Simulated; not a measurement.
# Phonon-limited resistivity of LuPd3 (Pm-3m), part 2 of 3

Wanted: the electron–phonon coupling λ, α²F(ω) and the phonon-limited resistivity of LuPd3 (Pm-3m), on meshes from cheap to dear.

DFT PBEsol, scalar-relativistic, plane waves, PAW.

So far. Step 2 (Relaxation): The largest force is now zero by symmetry and the largest stress component 0.030 GPa, small enough for phonons. The relaxed cell has a = 4.018 Å (conventional setting).

### Step 3. Phonons: q 2×2×2, k 4×4×4

Couplings are defined for a stable lattice alone, so phonons come first.

Contents of input.yaml:

```yaml
crystal:
  lattice:
    - [4.0177556313, 0.0, 0.0]
    - [0.0, 4.0177556313, 0.0]
    - [0.0, 0.0, 4.0177556313]
  atoms:
    - { symbol: Lu, position: [0.0, 0.0, 0.0] }
    - { symbol: Pd, position: [0.0, 0.5, 0.5] }
    - { symbol: Pd, position: [0.5, 0.0, 0.5] }
    - { symbol: Pd, position: [0.5, 0.5, 0.0] }
kpoints:
  mp_grid: { grid: [4, 4, 4] }
hamiltonian:
  xc: pbesol
scf:
  occupations: { method: methfessel_paxton, width: 0.2 }
output:
  eigenvalues: true
phonons:
  method: dfpt
  qmesh: [2, 2, 2]
  temperatures: { t_max: 1000, t_step: 50 }
  qpath:
    path:
      - [[0.0, 0.0, 0.0], [0.0, 0.5, 0.0], [0.5, 0.5, 0.0], [0.0, 0.0, 0.0], [0.5, 0.5, 0.5], [0.0, 0.5, 0.0]]
      - [[0.5, 0.5, 0.5], [0.5, 0.5, 0.0]]
    npoints: 10
```

Command:

```console
$ dft run input.yaml --threads 8 --pin off --max-ram 16384MiB --backend cpu --events-out ev --progress --plain --runs-dir out
```

Numbers of over 12 decimals in the logs are rounded to 6 here.

The program printed:

```text
[...]
Crystal: 4 atoms, lattice volume = 64.856 Å³
Basis set: ecut = 420 eV, 1309 PW (Γ), exchange–correlation on 54×54×54 points (8 copies of the dense FFT grid, shifted against one another)
Bands: 48, of which v1, the nominal top of the filled ones, is band 40 counted from 1 (39 counted from 0)
Symmetry: 48 space group operations
k-points: 10 of 64
[...]
SCF iter   1: F=—  HF=-35335.045245 eV  |F-HF|=—  |Δ(HF+E_count)|=         —  Δρ=8.76e-3  dr2=6.05e-2  ethr=1.77e-3  ⟨swp⟩=6.2  Hψ=1998  notcnv=0
[...]
SCF iter  11: F=-35335.029857 eV  HF=-35335.029857 eV  |F-HF|=0.00e0  |Δ(HF+E_count)|=  2.91e-11  S|Δr|=    0.00e0  Δρ=1.00e-7  dr2=5.34e-12  ethr=1.00e-12  ⟨swp⟩=12.8  Hψ=3179  notcnv=0
SCF 1 converged in 11 iterations: F = -35335.029857 eV  dr2 = 5.34e-12
[...]
phonons: the bands overlap, so this run is a metal and interpolates without the dipole-dipole term. If the crystal is really an insulator or semiconductor, its LO-TO splitting is missing
NSCF: frozen V_eff on 10 k-points
WARN: eigensolver did not converge (k=0): 1 band(s) unlocked after 20 sweeps at ethr=1.56e-12 eV (storage-precision floor; scheduled 1.00e-12 eV) (lowest unlocked band 47, counted from 0; max residual 3.72e-2 eV among the unlocked bands, 3.72e-2 eV over every band; other slots of this pass that fall short are told together in one closing line; warning suppressed until the next SCF loop or pass starts)
WARN: eigensolver did not converge in 2 slots of this pass, the one above among them; of largest residual over every band (k=0): 1 band(s) unlocked (lowest unlocked band 47, counted from 0; max residual 3.72e-2 eV among the unlocked bands, 3.72e-2 eV over every band); of lowest unlocked band (k=0): band 47
[...]
DFPT response loops at q = (0, 0, 0) (fractional): preconditioner auto → Kerker (q_TF=auto, 2.819 Å⁻¹) (partly filled bands, converged f_vac=0.000); β = 1.00, the filter's whole step (`scf.mixing.beta` (0.50) is not read by the response loops under this deck's `scf.mixing.preconditioner`; to damp them name `kerker` or `kerker_dos`, under which they read `scf.mixing.beta`, and type it under 1.00, their step now; both keys bind the ground state too); Broyden in place of MSR1
[...]
SCF converged after 11 iterations
Stability not checked: this state was not tested for a lower state beside it, because cold or Methfessel-Paxton smearing, or corrected tetrahedra, fill the levels in a way that the test cannot read (fill_not_monotonic; see scf.lower_state_search)
Free energy (F): -35335.029857 eV
[...]
Internal energy: -35335.032024 eV  (E = F + TS)
E sigma→0 (E₀):  -35335.030399 eV
Entropy (-TS):   0.002167 eV (0.542 meV/atom)
Fermi energy:    19.735674 eV
Step filling:    the computed levels leave a gap of 0.0011 eV = 0.0 smearing widths at the electron count; against every level under it full and every level over it empty, smearing changes F+E_penalty+E_count by -5.676 meV and its σ→0 estimate by -6.218 meV
[...]
--- Band table (eV; the first three rows and the last of 10) ---
  k-point 0: bands = [... 36 lower, 19.6453, 19.6453, 19.6453, 23.1127, 23.1127, 23.1127, 23.6999, 23.6999, ... 4 higher]
  k-point 1: bands = [... 36 lower, 18.6406, 18.8208, 19.6464, 20.2308, 22.8297, 22.8297, 23.2975, 24.4496, ... 4 higher]
  k-point 2: bands = [... 36 lower, 18.0273, 18.0770, 18.7843, 19.6475, 22.1631, 22.1631, 22.8726, 24.1904, ... 4 higher]
  k-point 9: bands = [... 36 lower, 19.3106, 19.3106, 20.3459, 21.1313, 21.1313, 21.1313, 22.6290, 22.6290, ... 4 higher]
--- Phonons (Γ-DFPT): 3 representative perturbations + reference (Σ response iterations 10) ---
  ASR residual: 1.058e-4 → 0.000e0 eV/Å²; symmetrization residual: 1.985e-5 eV/Å²
  ASR residual per site (eV/Å²): 7.63e-5 1.06e-4 1.06e-4 1.06e-4
  Γ frequencies (cm⁻¹): 0.00 0.00 0.00 113.49 113.49 113.49 136.24 136.24 136.24 178.40 178.40 178.40
--- Phonons (arbitrary-q DFPT): 4 irreducible q on the 2×2×2 mesh ---
  q = [0.0000, 0.0000, 0.0000] (star 1, of the zone-centre solve; hermiticity 5.58e-6, symmetrization 1.72e-11): -0.00 -0.00 0.00 113.49 113.49 113.49 136.24 136.24 136.24 178.40 178.40 178.40
  q = [0.0000, 0.0000, -0.5000] (star 3, 7 solved perturbations in 171 linear systems a pass and spin channel, the states on 27 of 64 k-point pairs; hermiticity 3.45e-6, symmetrization 5.99e-12): 84.34 84.34 98.90 98.90 128.51 133.88 143.44 148.24 149.51 149.51 161.20 161.20
[...]
sum rule: each row above includes the acoustic sum rule's correction from the zone centre's row sums; it moved no ω² by more than (0.52 cm⁻¹)²
  mesh force constants: q→R imaginary residual 1.49e-17; ASR residual 1.058e-4 → 0.000e0 eV/Å²; symmetrization residual 5.329e-15 eV/Å²
  interpolated dispersion: 62 rows × 12 modes
  density of states and harmonic sums: on the 16×16×16 q-mesh, interpolated from the force constants of a 2×2×2 supercell (no non-analytic term)
  largest difference from the sums on the solved wave vectors: F 8.45e-2 eV, S 1.17e-4 and C_V 3.23e-5 eV/K
  zero-point energy: 0.092826 eV/cell   skipped modes (ω ≤ 0): 3   left out of the sums: 6.10e-5 of the cell's modes: C_V's classical limit lies that fraction below 3 k_B per atom; for a crystal, a wire or a layer, F and S can be off by more, and a phonons.interpolated_qmesh denser along its periods is the remedy for the sampling
```

Elapsed: 29 s, on 8 threads of Arm Neoverse V2, shared host; peak memory 0.73 GiB; 3.3 min of CPU time.

In the SCF lines HF is the Harris–Foulkes energy and dr2 the Hartree energy of the density residual, in eV; the loop may stop once dr2 is under the threshold and the program's other checks hold. Hψ counts applications of the Hamiltonian.

This step gave:

```
zero point energy                                                              : 0.09283 eV/cell
share of imaginary modes in the plain interpolation between solved wavevectors : 0
highest frequency, solved or plainly interpolated                              : 195.8 cm⁻¹
Debye temperature (second moment)                                              : 242 K
```

Solved on the 2×2×2 mesh alone; all other wavevectors are interpolated. Phonon branches along the path, in cm⁻¹:

| point | branch 1 | branch 2 | branch 3 | branch 4 | branch 9 | branch 10 | branch 11 | branch 12 |
| --- | --- | --- | --- | --- | --- | --- | --- | --- |
| Γ | 0 | 0 | 0 | 114 | 136 | 178 | 178 | 178 |
| halfway | 51 | 51 | 85 | 113 | 139 | 172 | 172 | 172 |
| X | 84 | 84 | 99 | 99 | 150 | 150 | 161 | 161 |
| halfway | 84 | 86 | 95 | 109 | 153 | 154 | 167 | 169 |
| M | 68 | 91 | 91 | 99 | 158 | 158 | 172 | 176 |
| halfway | 59 | 71 | 107 | 107 | 154 | 166 | 166 | 176 |
| Γ | 0 | 0 | 0 | 114 | 136 | 178 | 178 | 178 |
| halfway | 68 | 68 | 101 | 101 | 144 | 172 | 172 | 182 |
| R | 54 | 54 | 71 | 71 | 186 | 186 | 186 | 196 |
| halfway | 83 | 84 | 89 | 90 | 166 | 169 | 176 | 184 |
| X | 84 | 84 | 99 | 99 | 150 | 150 | 161 | 161 |
| jump to R | 54 | 54 | 71 | 71 | 186 | 186 | 186 | 196 |
| halfway | 61 | 83 | 83 | 90 | 177 | 177 | 182 | 188 |
| M | 68 | 91 | 91 | 99 | 158 | 158 | 172 | 176 |

Lowest modes at the softest wavevector of the mesh. The modes at q = (0.500, 0.500, 0.500) (shares of kinetic energy by element, %):

| mode | frequency (cm⁻¹) | Lu % | Pd % |
| --- | --- | --- | --- |
| 1 | 53.7 | 0 | 100 |
| 2 | 53.7 | 0 | 100 |
| 3 | 70.9 | 82 | 18 |
| 4 | 70.9 | 82 | 18 |
| 5 | 70.9 | 82 | 18 |
| 6 | 94.5 | 0 | 100 |

Displacements in mode 1 (53.7 cm⁻¹), the largest set to 1, in the home cell:
```
Lu1  0.00  0.00  0.00
Pd2  0.13  0.00  0.00
Pd3  0.00  0.87  0.00
Pd4  0.00  0.00 -1.00
```

Displacements in mode 6 (94.5 cm⁻¹), the largest set to 1, in the home cell:
```
Lu1  0.00  0.00  0.00
Pd2  0.00 -1.00 -0.26
Pd3  1.00  0.00  0.04
Pd4  0.26 -0.04  0.00
```

Among the solved wavevectors the lowest mode, translations apart, is 53.7 cm⁻¹, so these are real on this k mesh.

### Step 4. Electron–phonon run: q 2×2×2, k 4×4×4, scattering 8×8×8

The cheapest meshes give a first estimate and the cost of a run.

input.yaml: that of step 3 with these lines changed.

```diff
@@ -27 +27,6 @@
     npoints: 10
+  electrical_resistivity:
+    mesh: [8, 8, 8]
+    temperatures: [20.0, 50.0, 80.0, 100.0, 150.0, 200.0, 273.0, 300.0, 400.0, 500.0, 600.0, 800.0]
+  superconductivity: { mesh: [8, 8, 8], eliashberg_equations: false }
+  electron_occupations: "off"
```

The program printed:

```text
[...]
Crystal: 4 atoms, lattice volume = 64.856 Å³
Basis set: ecut = 420 eV, 1309 PW (Γ), exchange–correlation on 54×54×54 points (8 copies of the dense FFT grid, shifted against one another)
Bands: 48, of which v1, the nominal top of the filled ones, is band 40 counted from 1 (39 counted from 0)
Symmetry: 48 space group operations
k-points: 10 of 64
[...]
SCF iter   1: F=—  HF=-35335.045245 eV  |F-HF|=—  |Δ(HF+E_count)|=         —  Δρ=8.76e-3  dr2=6.05e-2  ethr=1.77e-3  ⟨swp⟩=6.2  Hψ=1998  notcnv=0
[...]
SCF iter  11: F=-35335.029857 eV  HF=-35335.029857 eV  |F-HF|=0.00e0  |Δ(HF+E_count)|=  2.91e-11  S|Δr|=    0.00e0  Δρ=1.00e-7  dr2=5.34e-12  ethr=1.00e-12  ⟨swp⟩=12.8  Hψ=3179  notcnv=0
SCF 1 converged in 11 iterations: F = -35335.029857 eV  dr2 = 5.34e-12
[...]
SCF iter   1: F=—  HF=-35335.045245 eV  |F-HF|=—  |Δ(HF+E_count)|=         —  Δρ=8.76e-3  dr2=6.05e-2  ethr=1.77e-3  ⟨swp⟩=6.2  Hψ=1998  notcnv=0
[...]
SCF iter  11: F=-35335.029857 eV  HF=-35335.029857 eV  |F-HF|=7.28e-12  |Δ(HF+E_count)|=  2.91e-11  S|Δr|=    0.00e0  Δρ=1.00e-7  dr2=5.34e-12  ethr=1.00e-12  ⟨swp⟩=5.0  Hψ=1661  notcnv=0
SCF 2 converged in 11 iterations: F = -35335.029857 eV  dr2 = 5.34e-12
[...]
SCF converged after 11 iterations
[...]
Free energy (F): -35335.029857 eV
[...]
Internal energy: -35335.032024 eV  (E = F + TS)
E sigma→0 (E₀):  -35335.030399 eV
Entropy (-TS):   0.002167 eV (0.542 meV/atom)
Fermi energy:    19.735674 eV
[...]
--- Band table (eV; the first three rows and the last of 10) ---
  k-point 0: bands = [... 36 lower, 19.6453, 19.6453, 19.6453, 23.1127, 23.1127, 23.1127, 23.6999, 23.6999, ... 4 higher]
  k-point 1: bands = [... 36 lower, 18.6406, 18.8208, 19.6464, 20.2308, 22.8297, 22.8297, 23.2975, 24.4496, ... 4 higher]
  k-point 2: bands = [... 36 lower, 18.0273, 18.0770, 18.7843, 19.6475, 22.1631, 22.1631, 22.8726, 24.1904, ... 4 higher]
  k-point 9: bands = [... 36 lower, 19.3106, 19.3106, 20.3459, 21.1313, 21.1313, 21.1313, 22.6290, 22.6290, ... 4 higher]
[...]
ASR residual: 7.452e-5 → 0.000e0 eV/Å²; symmetrization residual: 3.068e-7 eV/Å²
  ASR residual per site (eV/Å²): 7.45e-5 7.07e-5 7.07e-5 7.07e-5
[...]
--- Phonons (arbitrary-q DFPT): 4 irreducible q on the 2×2×2 mesh ---
[...]
interpolated dispersion: 62 rows × 12 modes
[...]
--- Electrical resistivity: potentials and phonons of a 2×2×2 supercell ---
  scattering by harmonic phonons alone, with no dipole-dipole term; scattering by other electrons, impurities, surfaces and spin disorder is left out, and so is spin–orbit coupling
  the resistivity is that of a variational response, whose dependence on the energy is improved iteratively
  at the Fermi level of each mesh (of a tensor a third of its trace):
           mesh   spin    states/(eV spin)  plasma energy (eV)         λ      λ_tr    ħω_log (meV)
          8×8×8                     1.2113              4.5226    0.2490    0.2744          11.672
          4×4×4                    47.5997              3.7908    2.0449   16.7614          12.202
  resistivity on the deck's mesh, µΩ·cm:
     T (K)       trace/3  mesh converged            xx            yy            zz    lowest order   relaxation time
     20.00     3.2612e-2              no     3.2612e-2     3.2612e-2     3.2612e-2       8.4811e-2         3.3470e-2
     50.00     9.9944e-1             yes     9.9944e-1     9.9944e-1     9.9944e-1        1.3876e0         9.7637e-1
     80.00      2.6631e0              no      2.6631e0      2.6631e0      2.6631e0        3.1957e0          2.5612e0
    100.00      3.7845e0              no      3.7845e0      3.7845e0      3.7845e0        4.3904e0          3.6250e0
    150.00      6.4137e0              no      6.4137e0      6.4137e0      6.4137e0        7.2386e0          6.1188e0
    200.00      8.8666e0              no      8.8666e0      8.8666e0      8.8665e0        9.9626e0          8.4470e0
    273.00      1.2286e1              no      1.2286e1      1.2286e1      1.2286e1        1.3886e1          1.1685e1
    300.00      1.3525e1             yes      1.3525e1      1.3525e1      1.3525e1        1.5345e1          1.2858e1
    400.00      1.7952e1              no      1.7952e1      1.7952e1      1.7952e1        2.0816e1          1.7037e1
    500.00      2.2033e1              no      2.2033e1      2.2033e1      2.2033e1        2.6337e1          2.0866e1
    600.00      2.5759e1              no      2.5759e1      2.5759e1      2.5759e1        3.1810e1          2.4332e1
    800.00      3.2594e1             yes      3.2594e1      3.2594e1      3.2594e1        4.2404e1          3.0621e1
  mean free path at 20 K (of a tensor a third of its trace): 7500 nm by what each carries, 4010 by the Fermi surface alone
  Hall coefficient in a weak field at 20 K (a third of the trace): 1.904e-10 m³/C (how far it moves between the two finest meshes is not known); by each state's relaxation time: 1.934e-10 m³/C; by a constant relaxation time: 1.282e-10 m³/C
[...]
the resistivity times a path that all electrons share, by the Fermi surface of the deck's mesh alone (a third of the trace): 1.308e-15 Ω·m²
  not converged in the mesh (λ; λ_tr; the resistivity at 20 K by 41.78 %; the resistivity at 80 K by 20.78 %; the resistivity at 100 K by 21.84 %; the resistivity at 150 K by 16.45 %; the resistivity at 200 K by 5.48 %; the resistivity at 273 K by 2.18 %; the resistivity at 400 K by 2.66 %; the resistivity at 500 K by 3.60 %; the resistivity at 600 K by 2.35 %): between neighbouring meshes, the two finest first, λ mo [...]
  vibrations of 8 cells: unjudged by the run; compare a larger repeat
  the changes of the potential over all sites missed a rigid shift's by 0.00 % (the site terms' by 0.01 %)
  between the force constants' wavevectors the phonons are obtained by Fourier interpolation alone: phonons.electron_occupations is off
--- Superconductivity: potentials and phonons of a 2×2×2 supercell ---
  pairing by harmonic phonons, in the closed forms alone; spin fluctuations are left out, and so is spin–orbit coupling
           mesh         λ    ħω_log (meV)  μ* declared at (meV)
          8×8×8    0.2490          11.672               13.100
          4×4×4    2.0449          12.202               13.334
  λ by the species' shares of the modes' patterns: Lu 0.0545, Pd 0.1945
  transition temperature on the deck's mesh (K), isotropic and anisotropic, restricted to the Fermi surface (FSR) and over the full bandwidth (FBW), and the last with the density of states resolved in a narrower window:
        μ*   McMillan   Allen–Dynes      iso. FSR      iso. FBW    aniso. FSR    aniso. FBW  narrow window
      0.08      0.028         0.028             -             -             -             -              -
      0.10      0.007         0.007             -             -             -             -              -
      0.12      0.001         0.001             -             -             -             -              -
      0.13      0.000         0.000             -             -             -             -              -
      0.14      0.000         0.000             -             -             -             -              -
      0.16      0.000         0.000             -             -             -             -              -
      0.20      0.000         0.000             -             -             -             -              -
  not judged without the Eliashberg equations: between neighbouring meshes, the two finest first, λ moves by 721.35 %
  vibrations of 8 cells: unjudged by the run; compare a larger repeat
[...]
```

Elapsed: 52 s, on 8 threads; peak memory 0.93 GiB.

This step gave:

* resistivity at 300 K: 13.53 μΩ cm
* coupling constant λ: 0.249
* density of states at the Fermi level: 1.211 states/eV a spin and cell
* log mean phonon energy ħω_log: 11.67 meV
* transport coupling constant λ_tr: 0.2744, 0.2744, 0.2744 (xx, yy, zz)
* Drude plasma energy: 4.523, 4.523, 4.523 eV (xx, yy, zz)
* resistivity times mean free path: 13.08, 13.08, 13.08 × 10⁻¹⁶ Ω m² (xx, yy, zz)
* second-moment phonon energy ħω₂: 13.1 meV

Some points of the scattering mesh along the symmetry lines, up to three branches each (those of largest λ), at most 39 rows; the frequencies are those of the scattering step, which can differ from the solved and plainly interpolated ones; single rows converge slowly. Mode couplings:

| q1 | q2 | q3 | branch | ħω (meV) | λ_q | half width (meV) |
| --- | --- | --- | --- | --- | --- | --- |
| 0.125 | 0.5 | 0 | 3 | 11.69 | 0.0345 | 0.0179 |
| 0.125 | 0.5 | 0 | 5 | 15.17 | 0.033 | 0.0289 |
| 0.125 | 0.5 | 0 | 6 | 15.66 | 0.0163 | 0.0152 |
| 0.25 | 0.25 | 0 | 1 | 7.36 | 0.0855 | 0.0176 |
| 0.25 | 0.25 | 0 | 4 | 13.27 | 0.0317 | 0.0212 |
| 0.25 | 0.25 | 0 | 7 | 15.1 | 0.0275 | 0.0239 |
| 0.375 | 0.375 | 0.375 | 1 | 8.76 | 0.156 | 0.0455 |
| 0.375 | 0.375 | 0.375 | 2 | 8.76 | 0.156 | 0.0455 |
| 0.375 | 0.375 | 0.375 | 6 | 12.5 | 0.078 | 0.0464 |
| 0 | 0.5 | 0 | 5 | 15.93 | 0.0702 | 0.0678 |
| 0 | 0.5 | 0 | 6 | 16.6 | 0.0253 | 0.0265 |
| 0 | 0.5 | 0 | 7 | 17.78 | 0.0346 | 0.0416 |
| 0.5 | 0.5 | 0 | 1 | 8.42 | 0.163 | 0.0441 |
| 0.5 | 0.5 | 0 | 2 | 11.26 | 0.0168 | 0.00812 |
| 0.5 | 0.5 | 0 | 4 | 12.28 | 0.0351 | 0.0201 |

Some states were left unconverged by the eigensolver. By its own test the run is not converged in the mesh. λ = 0.249 and 13.5 μΩ cm at 300 K. By the run's own test λ moves by 721 % between its two finest scattering meshes.

### Step 5. Resistivity: q 2×2×2, k 6×6×6, scattering 8×8×8

The next rung changes the k mesh of the density and its response; the phonon self-energy between the q points, now taken in.

input.yaml: that of step 4 with these lines changed.

```diff
@@ -11,3 +11,3 @@
 kpoints:
-  mp_grid: { grid: [4, 4, 4] }
+  mp_grid: { grid: [6, 6, 6] }
 hamiltonian:
@@ -30,3 +30,2 @@
     temperatures: [20.0, 50.0, 80.0, 100.0, 150.0, 200.0, 273.0, 300.0, 400.0, 500.0, 600.0, 800.0]
-  superconductivity: { mesh: [8, 8, 8], eliashberg_equations: false }
-  electron_occupations: "off"
+  superconductivity: { mesh: [8, 8, 8] }
```

The program printed:

```text
[...]
Crystal: 4 atoms, lattice volume = 64.856 Å³
Basis set: ecut = 420 eV, 1309 PW (Γ), exchange–correlation on 54×54×54 points (8 copies of the dense FFT grid, shifted against one another)
Bands: 48, of which v1, the nominal top of the filled ones, is band 40 counted from 1 (39 counted from 0)
Symmetry: 48 space group operations
k-points: 20 of 216
[...]
not converged in the mesh (λ, the transition temperature): between neighbouring meshes, the two finest first, λ moves by 539.75 % and the anisotropic transition temperature over the full bandwidth at μ* = 0.13 by (not known); converged means that the two finest part by at most 2.00 % and 5.00 %
  vibrations of 8 cells: unjudged by the run; compare a larger repeat
[...]
[key lines of the parts left out:]
SCF converged after 12 iterations
Free energy (F): -35334.950954 eV
Fermi energy:    19.496817 eV
```

Elapsed: 2.3 min, on 8 threads; peak memory 4.1 GiB.

This step gave:

* zero point energy: 0.09332 eV/cell
* highest frequency, solved or plainly interpolated: 193.3 cm⁻¹
* resistivity at 300 K: 11.37 μΩ cm
* coupling constant λ: 0.2019
* density of states at the Fermi level: 1.131 states/eV a spin and cell
* log mean phonon energy ħω_log: 12.71 meV
* transport coupling constant λ_tr: 0.2195, 0.2195, 0.2195 (xx, yy, zz)
* Drude plasma energy: 4.565, 4.565, 4.565 eV (xx, yy, zz)
* resistivity times mean free path: 13.2, 13.2, 13.2 × 10⁻¹⁶ Ω m² (xx, yy, zz)
* second-moment phonon energy ħω₂: 14.03 meV

Some states were left unconverged by the eigensolver. By its own test the run is not converged in the mesh. λ = 0.202 and 11.4 μΩ cm at 300 K, against 0.249 and 13.5 in the run with q 2×2×2, k 4×4×4, scattering 8×8×8 (-18.9 % and -16.0 %). By the run's own test λ moves by 540 % between its two finest scattering meshes.

[end of part 2 of 3]

[Logs are printed without paths, hosts, clocks, repeated set-up lines and the standing remarks that a program may print on its own settings, such as how far it seeks lower states.]

[Hosts, paths, dates, database ids (printed as entryN), source tags and the programs' standing remarks are cut or masked in the printed files.]
